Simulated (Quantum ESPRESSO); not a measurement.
# Simulated XPS, UPS and emission spectra of TiCo, part 3 of 15

Aim: the valence spectrum of TiCo from He I to hard X-rays, and which orbitals make each feature.

Quantum ESPRESSO 7.5; DFT, PBEsol, plane waves, ultrasoft GBRV pseudopotentials, scalar-relativistic (the session's first sound run).

So far: The starting structure; The base run: self-consistent run; The base run: levels for the DOS.

### 4. Projected DOS and spectra

projwfc.x splits the states by atom and shell, which the spectra need, since each shell has its own cross section.

projwfc.in

```
&projwfc
  prefix = 'pes'
  outdir = './tmp'
  filpdos = 'pes'
  ngauss = 0
  degauss = 0.00735
  DeltaE = 0.05
  Emin = -19.57
  Emax = 28.43
/
```

Run with:

```
$ OMP_NUM_THREADS=1 mpirun -n 4 projwfc.x -nk 4 -in projwfc.in > projwfc.out
```

Output:

```text
[banner, memory and clock lines left out]
Program PROJWFC v.7.5 starts

          URL

     ./tmp/pes.save/

     IMPORTANT: XC functional enforced from input :
     Exchange-correlation= PBESOL
                           (   1   4  10   8   0   0   0)
     Any further DFT definition will be discarded
     Please, verify this is what you really want

     G-vector sticks info

     Check: negative core charge=   -0.000039

     negative rho (up, down):  9.616E-04 9.391E-04

     Gaussian broadening (read from input): ngauss,degauss=   0    0.007350

     Calling projwave ....

  Problem Sizes
  natomwfc =           23
  nbnd     =           24
  nkstot   =          572
  npwx     =          804
  nkb      =           36

     Atomic states used for projection
     (read from pseudopotential files):

     state #   1: atom   1 (Co ), wfc  1 (l=0 m= 1)
     state #   2: atom   1 (Co ), wfc  2 (l=1 m= 1)
     state #   3: atom   1 (Co ), wfc  2 (l=1 m= 2)
     state #   4: atom   1 (Co ), wfc  2 (l=1 m= 3)
     state #   5: atom   1 (Co ), wfc  3 (l=2 m= 1)
     state #   6: atom   1 (Co ), wfc  3 (l=2 m= 2)
     state #   7: atom   1 (Co ), wfc  3 (l=2 m= 3)
     state #   8: atom   1 (Co ), wfc  3 (l=2 m= 4)
     state #   9: atom   1 (Co ), wfc  3 (l=2 m= 5)
     state #  10: atom   1 (Co ), wfc  4 (l=0 m= 1)
     state #  11: atom   1 (Co ), wfc  5 (l=1 m= 1)
     state #  12: atom   1 (Co ), wfc  5 (l=1 m= 2)
     state #  13: atom   1 (Co ), wfc  5 (l=1 m= 3)
     state #  14: atom   2 (Ti ), wfc  1 (l=0 m= 1)
     state #  15: atom   2 (Ti ), wfc  2 (l=1 m= 1)
     state #  16: atom   2 (Ti ), wfc  2 (l=1 m= 2)
     state #  17: atom   2 (Ti ), wfc  2 (l=1 m= 3)
     state #  18: atom   2 (Ti ), wfc  3 (l=0 m= 1)
     state #  19: atom   2 (Ti ), wfc  4 (l=2 m= 1)
     state #  20: atom   2 (Ti ), wfc  4 (l=2 m= 2)
     state #  21: atom   2 (Ti ), wfc  4 (l=2 m= 3)
     state #  22: atom   2 (Ti ), wfc  4 (l=2 m= 4)
     state #  23: atom   2 (Ti ), wfc  4 (l=2 m= 5)

 k =   0.0000000000  0.0000000000  0.0000000000
==== e(   1) =   -79.01163 eV ====
     psi = 0.954*[#   1]+0.045*[#  18]
    |psi|^2 = 1.000
==== e(   2) =   -42.40953 eV ====
     psi = 0.333*[#   2]+0.333*[#   3]+0.333*[#   4]
    |psi|^2 = 1.000
==== e(   3) =   -42.40953 eV ====
     psi = 0.333*[#   2]+0.333*[#   3]+0.333*[#   4]
    |psi|^2 = 1.000
==== e(   4) =   -42.40953 eV ====
     psi = 0.333*[#   2]+0.333*[#   3]+0.333*[#   4]
    |psi|^2 = 1.000
==== e(   5) =   -40.44687 eV ====
     psi = 0.939*[#  14]+0.056*[#  10]+0.005*[#  18]
    |psi|^2 = 1.000
==== e(   6) =   -16.65262 eV ====
     psi = 0.329*[#  15]+0.329*[#  16]+0.329*[#  17]+0.004*[#  11]+0.004*[#  12]
          +0.004*[#  13]
    |psi|^2 = 1.000
==== e(   7) =   -16.65262 eV ====
     psi = 0.329*[#  15]+0.329*[#  16]+0.329*[#  17]+0.004*[#  11]+0.004*[#  12]
          +0.004*[#  13]
    |psi|^2 = 1.000
==== e(   8) =   -16.65262 eV ====
     psi = 0.329*[#  15]+0.329*[#  16]+0.329*[#  17]+0.004*[#  11]+0.004*[#  12]
          +0.004*[#  13]
    |psi|^2 = 1.000
==== e(   9) =     8.67197 eV ====
     psi = 0.518*[#  18]+0.418*[#  10]+0.044*[#  14]+0.020*[#   1]
    |psi|^2 = 1.000
==== e(  10) =    12.30351 eV ====
     psi = 0.347*[#   5]+0.347*[#   8]+0.141*[#  19]+0.141*[#  22]
    |psi|^2 = 0.977
==== e(  11) =    12.30351 eV ====
     psi = 0.347*[#   5]+0.347*[#   8]+0.141*[#  19]+0.141*[#  22]
    |psi|^2 = 0.977
==== e(  12) =    14.51856 eV ====
     psi = 0.302*[#   6]+0.302*[#   7]+0.302*[#   9]+0.031*[#  20]+0.031*[#  21]
          +0.031*[#  23]
    |psi|^2 = 0.998
==== e(  13) =    14.51856 eV ====
     psi = 0.302*[#   6]+0.302*[#   7]+0.302*[#   9]+0.031*[#  20]+0.031*[#  21]
          +0.031*[#  23]
    |psi|^2 = 0.998
==== e(  14) =    14.51856 eV ====
     psi = 0.302*[#   6]+0.302*[#   7]+0.302*[#   9]+0.031*[#  20]+0.031*[#  21]
          +0.031*[#  23]
    |psi|^2 = 0.998
==== e(  15) =    16.96723 eV ====
     psi = 0.342*[#  19]+0.342*[#  22]+0.150*[#   5]+0.150*[#   8]
    |psi|^2 = 0.985
==== e(  16) =    16.96723 eV ====
     psi = 0.342*[#  19]+0.342*[#  22]+0.150*[#   5]+0.150*[#   8]
    |psi|^2 = 0.985
[...]
psi = 0.301*[#  20]+0.301*[#  21]+0.301*[#  23]+0.031*[#   6]+0.031*[#   7]
          +0.031*[#   9]
[...]
psi = 0.301*[#  20]+0.301*[#  21]+0.301*[#  23]+0.031*[#   6]+0.031*[#   7]
          +0.031*[#   9]
[...]
psi = 0.301*[#  20]+0.301*[#  21]+0.301*[#  23]+0.031*[#   6]+0.031*[#   7]
          +0.031*[#   9]
[...]
psi = 0.312*[#  11]+0.312*[#  12]+0.312*[#  13]+0.004*[#  15]+0.004*[#  16]
          +0.004*[#  17]
[...]
psi = 0.312*[#  11]+0.312*[#  12]+0.312*[#  13]+0.004*[#  15]+0.004*[#  16]
          +0.004*[#  17]
[...]
psi = 0.312*[#  11]+0.312*[#  12]+0.312*[#  13]+0.004*[#  15]+0.004*[#  16]
          +0.004*[#  17]
[...]
psi = 0.015*[#  19]+0.015*[#  22]+0.002*[#   5]+0.002*[#   8]
[...]
psi = 0.015*[#  19]+0.015*[#  22]+0.002*[#   5]+0.002*[#   8]
[...]
k =   0.0000000000  0.0000000000  0.0500000000
[...]
psi = 0.955*[#   1]+0.044*[#  18]
[...]
psi = 0.333*[#   2]+0.333*[#   3]+0.333*[#   4]
[...]
psi = 0.333*[#   2]+0.333*[#   3]+0.333*[#   4]
[...]
psi = 0.333*[#   2]+0.333*[#   3]+0.333*[#   4]
[...]
psi = 0.936*[#  14]+0.053*[#  10]+0.004*[#  18]+0.002*[#  11]+0.002*[#  12]
          +0.002*[#  13]
[...]
psi = 0.329*[#  15]+0.329*[#  16]+0.329*[#  17]+0.004*[#  11]+0.004*[#  12]
          +0.004*[#  13]
[...]
psi = 0.329*[#  15]+0.329*[#  16]+0.329*[#  17]+0.004*[#  11]+0.004*[#  12]
          +0.004*[#  13]
[...]
psi = 0.329*[#  15]+0.329*[#  16]+0.329*[#  17]+0.004*[#  11]+0.004*[#  12]
          +0.004*[#  13]
[...]
+0.003*[#  12]+0.003*[#  13]
[...]
psi = 0.348*[#   5]+0.348*[#   8]+0.140*[#  19]+0.140*[#  22]
[...]
+0.002*[#  12]+0.002*[#  13]
[...]
psi = 0.343*[#  19]+0.343*[#  22]+0.149*[#   5]+0.149*[#   8]
[...]
+0.001*[#  12]+0.001*[#  13]
[...]
+0.031*[#   9]+0.002*[#  11]+0.002*[#  12]+0.002*[#  13]
[...]
+0.031*[#   9]+0.002*[#  11]+0.002*[#  12]+0.002*[#  13]
[...]
+0.004*[#  22]+0.004*[#  15]+0.004*[#  16]+0.004*[#  17]+0.001*[#   1]
[...]
+0.002*[#  15]+0.002*[#  16]+0.002*[#  17]
[...]
+0.026*[#  13]+0.005*[#  19]+0.005*[#  22]
[...]
k =   0.0000000000  0.0000000000  0.4000000000
[...]
psi = 0.994*[#   1]+0.004*[#  18]
[...]
+0.001*[#  11]+0.001*[#  12]+0.001*[#  13]
[...]
+0.002*[#  15]+0.002*[#  16]+0.002*[#  17]
[...]
+0.002*[#  16]+0.002*[#  17]+0.001*[#  18]
[...]
+0.018*[#  13]+0.002*[#  19]+0.002*[#  22]
[...]
k =   0.0000000000  0.0000000000  0.4500000000
[...]
psi = 0.998*[#   1]+0.001*[#  18]
[...]
+0.002*[#  11]+0.002*[#  12]+0.002*[#  13]
[...]
+0.002*[#   2]+0.002*[#   3]+0.002*[#   4]
[...]
psi = 0.008*[#   5]+0.008*[#   8]
[...]
k =   0.0000000000  0.0000000000 -0.5000000000
[...]
psi = 1.000*[#   1]
[...]
psi = 0.492*[#   5]+0.492*[#   8]
[...]
psi = 0.484*[#  19]+0.484*[#  22]
[...]
psi = 0.008*[#   5]+0.008*[#   8]
[...]
k =   0.0000000000  0.0500000000  0.0500000000
[...]
psi = 0.955*[#   1]+0.043*[#  18]
[...]
k =   0.0000000000  0.0500000000  0.1000000000
[...]
psi = 0.332*[#   2]+0.332*[#   3]+0.332*[#   4]+0.001*[#  18]
[...]
psi = 0.347*[#  19]+0.347*[#  22]+0.144*[#   5]+0.144*[#   8]
[...]
k =   0.0000000000  0.0500000000  0.1500000000
[...]
psi = 0.353*[#  19]+0.353*[#  22]+0.136*[#   5]+0.136*[#   8]
[...]
k =   0.0000000000  0.0500000000  0.2000000000
[...]
k =   0.0000000000  0.0500000000  0.2500000000
[...]
k =   0.0000000000  0.0500000000  0.3000000000
[...]
k =   0.0000000000  0.0500000000  0.3500000000
[...]
k =   0.0000000000  0.0500000000  0.4000000000
[...]
psi = 0.993*[#   1]+0.004*[#  18]
[...]
k =   0.0000000000  0.0500000000  0.4500000000
[...]
psi = 0.997*[#   1]+0.001*[#  18]
[...]
psi = 0.322*[#  15]+0.322*[#  16]+0.322*[#  17]+0.030*[#  10]
[...]
k =   0.0000000000  0.0500000000 -0.5000000000
[...]
psi = 0.999*[#   1]
[...]
psi = 0.322*[#  15]+0.322*[#  16]+0.322*[#  17]+0.031*[#  10]
[...]
+0.015*[#  21]+0.015*[#  23]+0.001*[#   5]+0.001*[#   8]
[...]
+0.028*[#  23]+0.001*[#   2]+0.001*[#   3]+0.001*[#   4]
[...]
k =   0.0000000000  0.1000000000  0.1000000000
[...]
+0.018*[#   9]+0.013*[#  11]+0.013*[#  12]+0.013*[#  13]
[...]
k =   0.0000000000  0.1000000000  0.1500000000
[...]
psi = 0.333*[#   2]+0.333*[#   3]+0.333*[#   4]
[...]
psi = 0.332*[#   2]+0.332*[#   3]+0.332*[#   4]
[...]
psi = 0.432*[#  18]+0.389*[#  10]+0.043*[#  14]+0
[... cut ...]
*[#  15]+0.002*[#  16]+0.002*[#  17]+0.002*[#  10]
[...]
+0.007*[#  10]+0.002*[#  15]+0.002*[#  16]+0.002*[#  17]
[...]
k =   0.3500000000  0.3500000000  0.4000000000
[...]
psi = 0.332*[#   2]+0.332*[#   3]+0.332*[#   4]+0.001*[#  14]
[...]
psi = 0.333*[#   2]+0.333*[#   3]+0.333*[#   4]
[...]
psi = 0.333*[#   2]+0.333*[#   3]+0.333*[#   4]
[...]
+0.001*[#  13]+0.001*[#   6]+0.001*[#   7]+0.001*[#   9]
[...]
+0.004*[#   9]+0.003*[#  10]+0.002*[#  19]+0.002*[#  22]
[...]
+0.014*[#  20]+0.014*[#  21]+0.014*[#  23]+0.002*[#  18]
[...]
+0.002*[#  17]
[...]
+0.003*[#   7]+0.003*[#   9]+0.001*[#  19]+0.001*[#  22]
[...]
k =   0.3500000000  0.3500000000  0.4500000000
[...]
psi = 0.332*[#   2]+0.332*[#   3]+0.332*[#   4]+0.001*[#  14]
[...]
psi = 0.333*[#   2]+0.333*[#   3]+0.333*[#   4]
[...]
psi = 0.333*[#   2]+0.333*[#   3]+0.333*[#   4]
[...]
+0.006*[#  13]
[...]
+0.001*[#   9]
[...]
+0.004*[#   7]+0.004*[#   9]
[...]
+0.015*[#  11]+0.015*[#  12]+0.015*[#  13]
[...]
+0.001*[#  20]+0.001*[#  21]+0.001*[#  23]
[...]
+0.001*[#  12]+0.001*[#  13]
[...]
+0.002*[#  17]
[...]
+0.002*[#  15]+0.002*[#  16]+0.002*[#  17]
[...]
+0.001*[#   7]+0.001*[#   9]
[...]
+0.008*[#   9]+0.003*[#   5]+0.003*[#   8]
[...]
+0.003*[#   9]+0.002*[#   5]+0.002*[#   8]
[...]
+0.004*[#   7]+0.004*[#   9]
[...]
k =   0.3500000000  0.3500000000 -0.5000000000
[...]
psi = 0.332*[#   2]+0.332*[#   3]+0.332*[#   4]+0.001*[#  14]
[...]
psi = 0.333*[#   2]+0.333*[#   3]+0.333*[#   4]
[...]
psi = 0.333*[#   2]+0.333*[#   3]+0.333*[#   4]
[...]
+0.006*[#  13]
[...]
+0.001*[#   9]
[...]
+0.005*[#  13]+0.002*[#  18]
[...]
+0.025*[#   5]+0.025*[#   8]
[...]
+0.002*[#  15]+0.002*[#  16]+0.002*[#  17]
[...]
+0.082*[#  11]+0.082*[#  12]+0.082*[#  13]
[...]
+0.004*[#   7]+0.004*[#   9]+0.003*[#  15]+0.003*[#  16]+0.003*[#  17]
          +0.002*[#  14]
[...]
psi = 0.456*[#   5]+0.456*[#   8]+0.017*[#  20]+0.017*[#  21]+0.017*[#  23]
          +0.013*[#  10]+0.005*[#  11]+0.005*[#  12]+0.005*[#  13]+0.003*[#   6]
          +0.003*[#   7]+0.003*[#   9]
    |psi|^2 = 0.999
==== e(  16) =    16.67169 eV ====
     psi = 0.364*[#   5]+0.364*[#   8]+0.076*[#  20]+0.076*[#  21]+0.076*[#  23]
          +0.014*[#  11]+0.014*[#  12]+0.014*[#  13]
    |psi|^2 = 0.999
==== e(  17) =    18.70002 eV ====
     psi = 0.444*[#  19]+0.444*[#  22]+0.029*[#   6]+0.029*[#   7]+0.029*[#   9]

    |psi|^2 = 0.975
==== e(  18) =    19.21708 eV ====
     psi = 0.435*[#  19]+0.435*[#  22]+0.021*[#   6]+0.021*[#   7]+0.021*[#   9]
          +0.016*[#  20]+0.016*[#  21]+0.016*[#  23]+0.008*[#  18]+0.001*[#  11]
          +0.001*[#  12]+0.001*[#  13]
    |psi|^2 = 0.992
==== e(  19) =    22.09749 eV ====
     psi = 0.118*[#  20]+0.118*[#  21]+0.118*[#  23]+0.114*[#  11]+0.114*[#  12]
          +0.114*[#  13]+0.067*[#  10]+0.032*[#   6]+0.032*[#   7]+0.032*[#   9]
          +0.002*[#  15]+0.002*[#  16]+0.002*[#  17]+0.002*[#   5]+0.002*[#   8]

    |psi|^2 = 0.870
==== e(  20) =    22.13963 eV ====
     psi = 0.162*[#  18]+0.104*[#  11]+0.104*[#  12]+0.104*[#  13]+0.085*[#  20]
          +0.085*[#  21]+0.085*[#  23]+0.046*[#  19]+0.046*[#  22]+0.039*[#   6]
          +0.039*[#   7]+0.039*[#   9]+0.002*[#  15]+0.002*[#  16]+0.002*[#  17]

    |psi|^2 = 0.944
==== e(  21) =    24.87304 eV ====
     psi = 0.743*[#  10]+0.045*[#  11]+0.045*[#  12]+0.045*[#  13]+0.011*[#  20]
          +0.011*[#  21]+0.011*[#  23]+0.007*[#   1]+0.001*[#   6]+0.001*[#   7]
          +0.001*[#   9]
    |psi|^2 = 0.924
==== e(  22) =    26.25794 eV ====
     psi = 0.021*[#  19]+0.021*[#  22]+0.010*[#   6]+0.010*[#   7]+0.010*[#   9]

    |psi|^2 = 0.074
==== e(  23) =    26.53879 eV ====
     psi = 0.23
```

Run time: 5.3 s. Hardware: 4 MPI ranks of Arm Neoverse V1, shared host; 19 s of CPU time.

This step gave:

```
zero of energy                                 : Fermi level
share of occupied states in no projected shell : 0.0063 of the occupied states in the window
DOS at the Fermi level                         : 2.154 states/eV/cell
```

The DOS has structure finer than the step of the table below, so its rows give means over 1 eV, whole bins alone (the curve runs from -35.2 to 9.33 eV). Peaks (eV: height): total -33.2: 15.6, -2.2: 6.45, 0.5: 4, 2.4: 5; Co 3d -2.2: 4.85, 0.2: 1.60; Ti 3d -2.2: 1.07, 1.0: 2.42, 2.4: 4.18, 3.9: 0.873; Co 4p -3.5: 0.387, -1.5: 0.512, 0.5: 0.388, 9.0: 0.334; Co 4s -4.3: 0.421, 8.4: 0.626.

* holds the states left over by the projection beside any projected weight of its own. The DOS by E, zero at the Fermi level; means over each step; 7 of 8 lines; values in states/eV/cell:

| E (eV) | total | Co 3d | Ti 3d | Co 4p | Co 4s | Ti 4s | Ti 4p* |
| --- | --- | --- | --- | --- | --- | --- | --- |
| -34 | 0.115 | 9.9e-5 | 1.9e-5 | 0.00267 | 0.00100 | 4.1e-5 | 0 |
| -33 | 5.89 | 0.00609 | 0.00181 | 0.0793 | 0.0168 | 0.00375 | 0 |
| -32 | 0 | 0 | 0 | 0 | 0 | 0 | 0 |
| -31 | 0 | 0 | 0 | 0 | 0 | 0 | 0 |
| -30 | 0 | 0 | 0 | 0 | 0 | 0 | 0 |
| -29 | 0 | 0 | 0 | 0 | 0 | 0 | 0 |
| -28 | 0 | 0 | 0 | 0 | 0 | 0 | 0 |
| -27 | 0 | 0 | 0 | 0 | 0 | 0 | 0 |
| -26 | 0 | 0 | 0 | 0 | 0 | 0 | 0 |
| -25 | 0 | 0 | 0 | 0 | 0 | 0 | 0 |
| -24 | 0 | 0 | 0 | 0 | 0 | 0 | 0 |
| -23 | 0 | 0 | 0 | 0 | 0 | 0 | 0 |
| -22 | 0 | 0 | 0 | 0 | 0 | 0 | 0 |
| -21 | 0 | 0 | 0 | 0 | 0 | 0 | 0 |
| -20 | 0 | 0 | 0 | 0 | 0 | 0 | 0 |
| -19 | 0 | 0 | 0 | 0 | 0 | 0 | 0 |
| -18 | 0 | 0 | 0 | 0 | 0 | 0 | 0 |
| -17 | 0 | 0 | 0 | 0 | 0 | 0 | 0 |
| -16 | 0 | 0 | 0 | 0 | 0 | 0 | 0 |
| -15 | 0 | 0 | 0 | 0 | 0 | 0 | 0 |
| -14 | 0 | 0 | 0 | 0 | 0 | 0 | 0 |
| -13 | 0 | 0 | 0 | 0 | 0 | 0 | 0 |
| -12 | 0 | 0 | 0 | 0 | 0 | 0 | 0 |
| -11 | 0 | 0 | 0 | 0 | 0 | 0 | 0 |
| -10 | 0 | 0 | 0 | 0 | 0 | 0 | 0 |
| -9 | 0 | 0 | 0 | 0 | 0 | 0 | 0 |
| -8 | 0.0127 | 0 | 0 | 4.5e-4 | 0.00540 | 0.00686 | 2.6e-5 |
| -7 | 0.132 | 3.6e-4 | 4.4e-4 | 0.0179 | 0.0525 | 0.0600 | 0.00109 |
| -6 | 0.246 | 0.00435 | 0.00459 | 0.0579 | 0.0914 | 0.0841 | 0.00407 |
| -5 | 0.486 | 0.0500 | 0.0417 | 0.119 | 0.167 | 0.0977 | 0.0102 |
| -4 | 1.61 | 0.623 | 0.345 | 0.218 | 0.281 | 0.116 | 0.0259 |
| -3 | 3.20 | 2.09 | 0.603 | 0.267 | 0.0848 | 0.0999 | 0.0501 |
| -2 | 4.79 | 3.54 | 0.750 | 0.377 | 0.0392 | 0.0152 | 0.0665 |
| -1 | 1.84 | 1.20 | 0.292 | 0.273 | 0.0442 | 0.0111 | 0.0226 |
| 0 | 2.37 | 0.981 | 1.04 | 0.249 | 0.0663 | 0.0107 | 0.0274 |
| 1 | 3.28 | 0.773 | 2.13 | 0.284 | 0.0346 | 0.0107 | 0.0428 |
| 2 | 2.43 | 0.313 | 1.98 | 0.0892 | 0.00700 | 0.0124 | 0.0241 |
| 3 | 1.31 | 0.170 | 1.04 | 0.0774 | 0.00393 | 0.0105 | 0.0149 |
| 4 | 0.875 | 0.0461 | 0.555 | 0.204 | 0.0192 | 0.0346 | 0.0162 |
| 5 | 0.648 | 0.0377 | 0.288 | 0.241 | 0.0349 | 0.0228 | 0.0235 |
| 6 | 0.426 | 0.0214 | 0.136 | 0.201 | 0.0285 | 0.0115 | 0.0280 |
| 7 | 0.279 | 0.00988 | 0.0591 | 0.143 | 0.0356 | 0.00427 | 0.0270 |
| 8 | 0.581 | 0.0109 | 0.117 | 0.128 | 0.243 | 0.0399 | 0.0421 |

Simulated valence spectra by photon energy, shown to 13 eV, since a deeper line would dwarf them at some energies; the 100 % can be that line's tail at the edge; this run's widths, added to any smearing of the DOS itself: Gaussian 0.15 eV, Lorentzian 0.2 eV. Intensity against binding energy, zero at the Fermi level; values in % of the maximum within 13 eV:

| binding energy (eV) | 21.2 eV | 40.8 eV | 60 eV | 1486.7 eV | 8047.8 eV |
| --- | --- | --- | --- | --- | --- |
| -1.0 | 1.17 | 1.02 | 0.967 | 0.923 | 1.26 |
| -0.5 | 2.53 | 2.11 | 1.93 | 1.73 | 2.35 |
| 0.0 | 21.5 | 16.1 | 13.8 | 10.6 | 14.5 |
| 0.5 | 26.5 | 21.2 | 19.0 | 16.7 | 28.0 |
| 1.0 | 28.8 | 28.7 | 28.8 | 29.8 | 33.5 |
| 1.5 | 63.3 | 62.4 | 62.2 | 62.8 | 60.1 |
| 2.0 | 92.3 | 92.7 | 92.9 | 93.5 | 81.8 |
| 2.5 | 72.1 | 71.7 | 71.5 | 71.4 | 64.1 |
| 3.0 | 58.6 | 54.7 | 53.2 | 52.7 | 71.0 |
| 3.5 | 49.3 | 43.5 | 41.2 | 41.8 | 88.2 |
| 4.0 | 25.1 | 20.4 | 18.5 | 20.7 | 88.2 |
| 4.5 | 13.1 | 10.2 | 9.07 | 12.9 | 86.0 |
| 5.0 | 4.17 | 3.24 | 2.93 | 6.20 | 52.9 |
| 5.5 | 2.17 | 1.67 | 1.52 | 4.33 | 41.9 |
| 6.0 | 1.32 | 1.01 | 0.928 | 3.30 | 34.2 |
| 6.5 | 0.874 | 0.681 | 0.628 | 2.57 | 27.8 |
| 7.0 | 0.603 | 0.485 | 0.451 | 1.90 | 20.8 |
| 7.5 | 0.414 | 0.349 | 0.329 | 1.15 | 11.9 |
| 8.0 | 0.272 | 0.244 | 0.235 | 0.390 | 2.28 |
| 8.5 | 0.219 | 0.199 | 0.192 | 0.270 | 1.11 |
| 9.0 | 0.183 | 0.167 | 0.162 | 0.221 | 0.778 |
| 9.5 | 0.156 | 0.143 | 0.139 | 0.189 | 0.609 |
| 10.0 | 0.135 | 0.124 | 0.121 | 0.166 | 0.505 |
| 10.5 | 0.118 | 0.108 | 0.106 | 0.149 | 0.434 |
| 11.0 | 0.104 | 0.0958 | 0.0936 | 0.136 | 0.384 |
| 11.5 | - | 0.0853 | 0.0835 | 0.125 | 0.347 |
| 12.0 | - | 0.0764 | 0.0750 | 0.117 | 0.320 |
| 12.5 | - | 0.0689 | 0.0678 | 0.110 | 0.299 |

Maxima picked by a test of local sharpness, so broad peaks and shoulders can be missing; peaks within 0.45 eV of a curve's cut are left out. Valence peaks, by row:

| photon energy (eV) | binding energy (eV) | height (% of the maximum within 13 eV) | main shell | its share (%) |
| --- | --- | --- | --- | --- |
| 21.2 | 2.145 | 100 | Co 3d | 55.69 |
| 21.2 | 0.1951 | 31.18 | Ti 3d | 76.57 |
| 40.8 | 2.145 | 100 | Co 3d | 74.89 |
| 40.8 | 0.1951 | 23.08 | Ti 3d | 59.36 |
| 60 | 33.2 | 23.88 | Ti 3p | 98.58 |
| 60 | 2.145 | 100 | Co 3d | 82.7 |
| 60 | 0.2451 | 19.78 | Co 3d | 52.55 |
| 1487 | 33.2 | 847.5 | Ti 3p | 99.85 |
| 1487 | 2.145 | 100 | Co 3d | 93.96 |
| 8048 | 33.2 | 2594 | Ti 3p | 99.64 |
| 8048 | 4.245 | 100 | Co 4s | 79 |
| 8048 | 3.495 | 88.8 | Co 4s | 39.4 |
| 8048 | 2.095 | 85.89 | Co 3d | 74.99 |

The intensity has structure finer than the step of the table below, so its rows give means over 2 eV, whole bins alone (the curve runs from -35.2 to 1.43 eV). Peaks (eV: height): Co L-alpha -2.2: 99.9; Ti L-alpha -2.2: 100.0.

Shapes are the site's partial DOS without matrix elements, which overweights lines from ligand s bands. The intensity by emission energy less the core level's binding energy, zero at the Fermi level; means over each step; values in % of the unpolarised maximum:

| emission energy less the core level's binding energy (eV) | Co L-alpha | Ti L-alpha |
| --- | --- | --- |
| -34 | 0.0836 | 0.0993 |
| -32 | 0.0541 | 0.0527 |
| -30 | 0.0255 | 0.0163 |
| -28 | 0.0283 | 0.0182 |
| -26 | 0.0329 | 0.0211 |
| -24 | 0.0391 | 0.0251 |
| -22 | 0.0474 | 0.0305 |
| -20 | 0.0588 | 0.0379 |
| -18 | 0.0748 | 0.0484 |
| -16 | 0.0986 | 0.0640 |
| -14 | 0.136 | 0.0887 |
| -12 | 0.200 | 0.132 |
| -10 | 0.325 | 0.218 |
| -8 | 0.632 | 0.455 |
| -6 | 2.24 | 2.89 |
| -4 | 29.0 | 47.6 |
| -2 | 81.3 | 82.9 |
| 0 | 16.0 | 29.7 |

(Continued in part 4 of 15.)

[Logs are printed without paths, hosts, clocks, repeated set-up lines and the standing remarks that a program may print on its own settings, such as how far it seeks lower states.]

[Hosts, paths, dates, database ids (printed as entryN), source tags and the programs' standing remarks are cut or masked in the printed files.]

[Maps of the electrostatic potential energy from the unnamed code leave out the sawtooth potential of an applied field or a dipole correction, so their vacuum need not be flat; work functions include it.]

[Peak lists hold at most the 14 tallest peaks of each spectrum; further lines can be left out.]
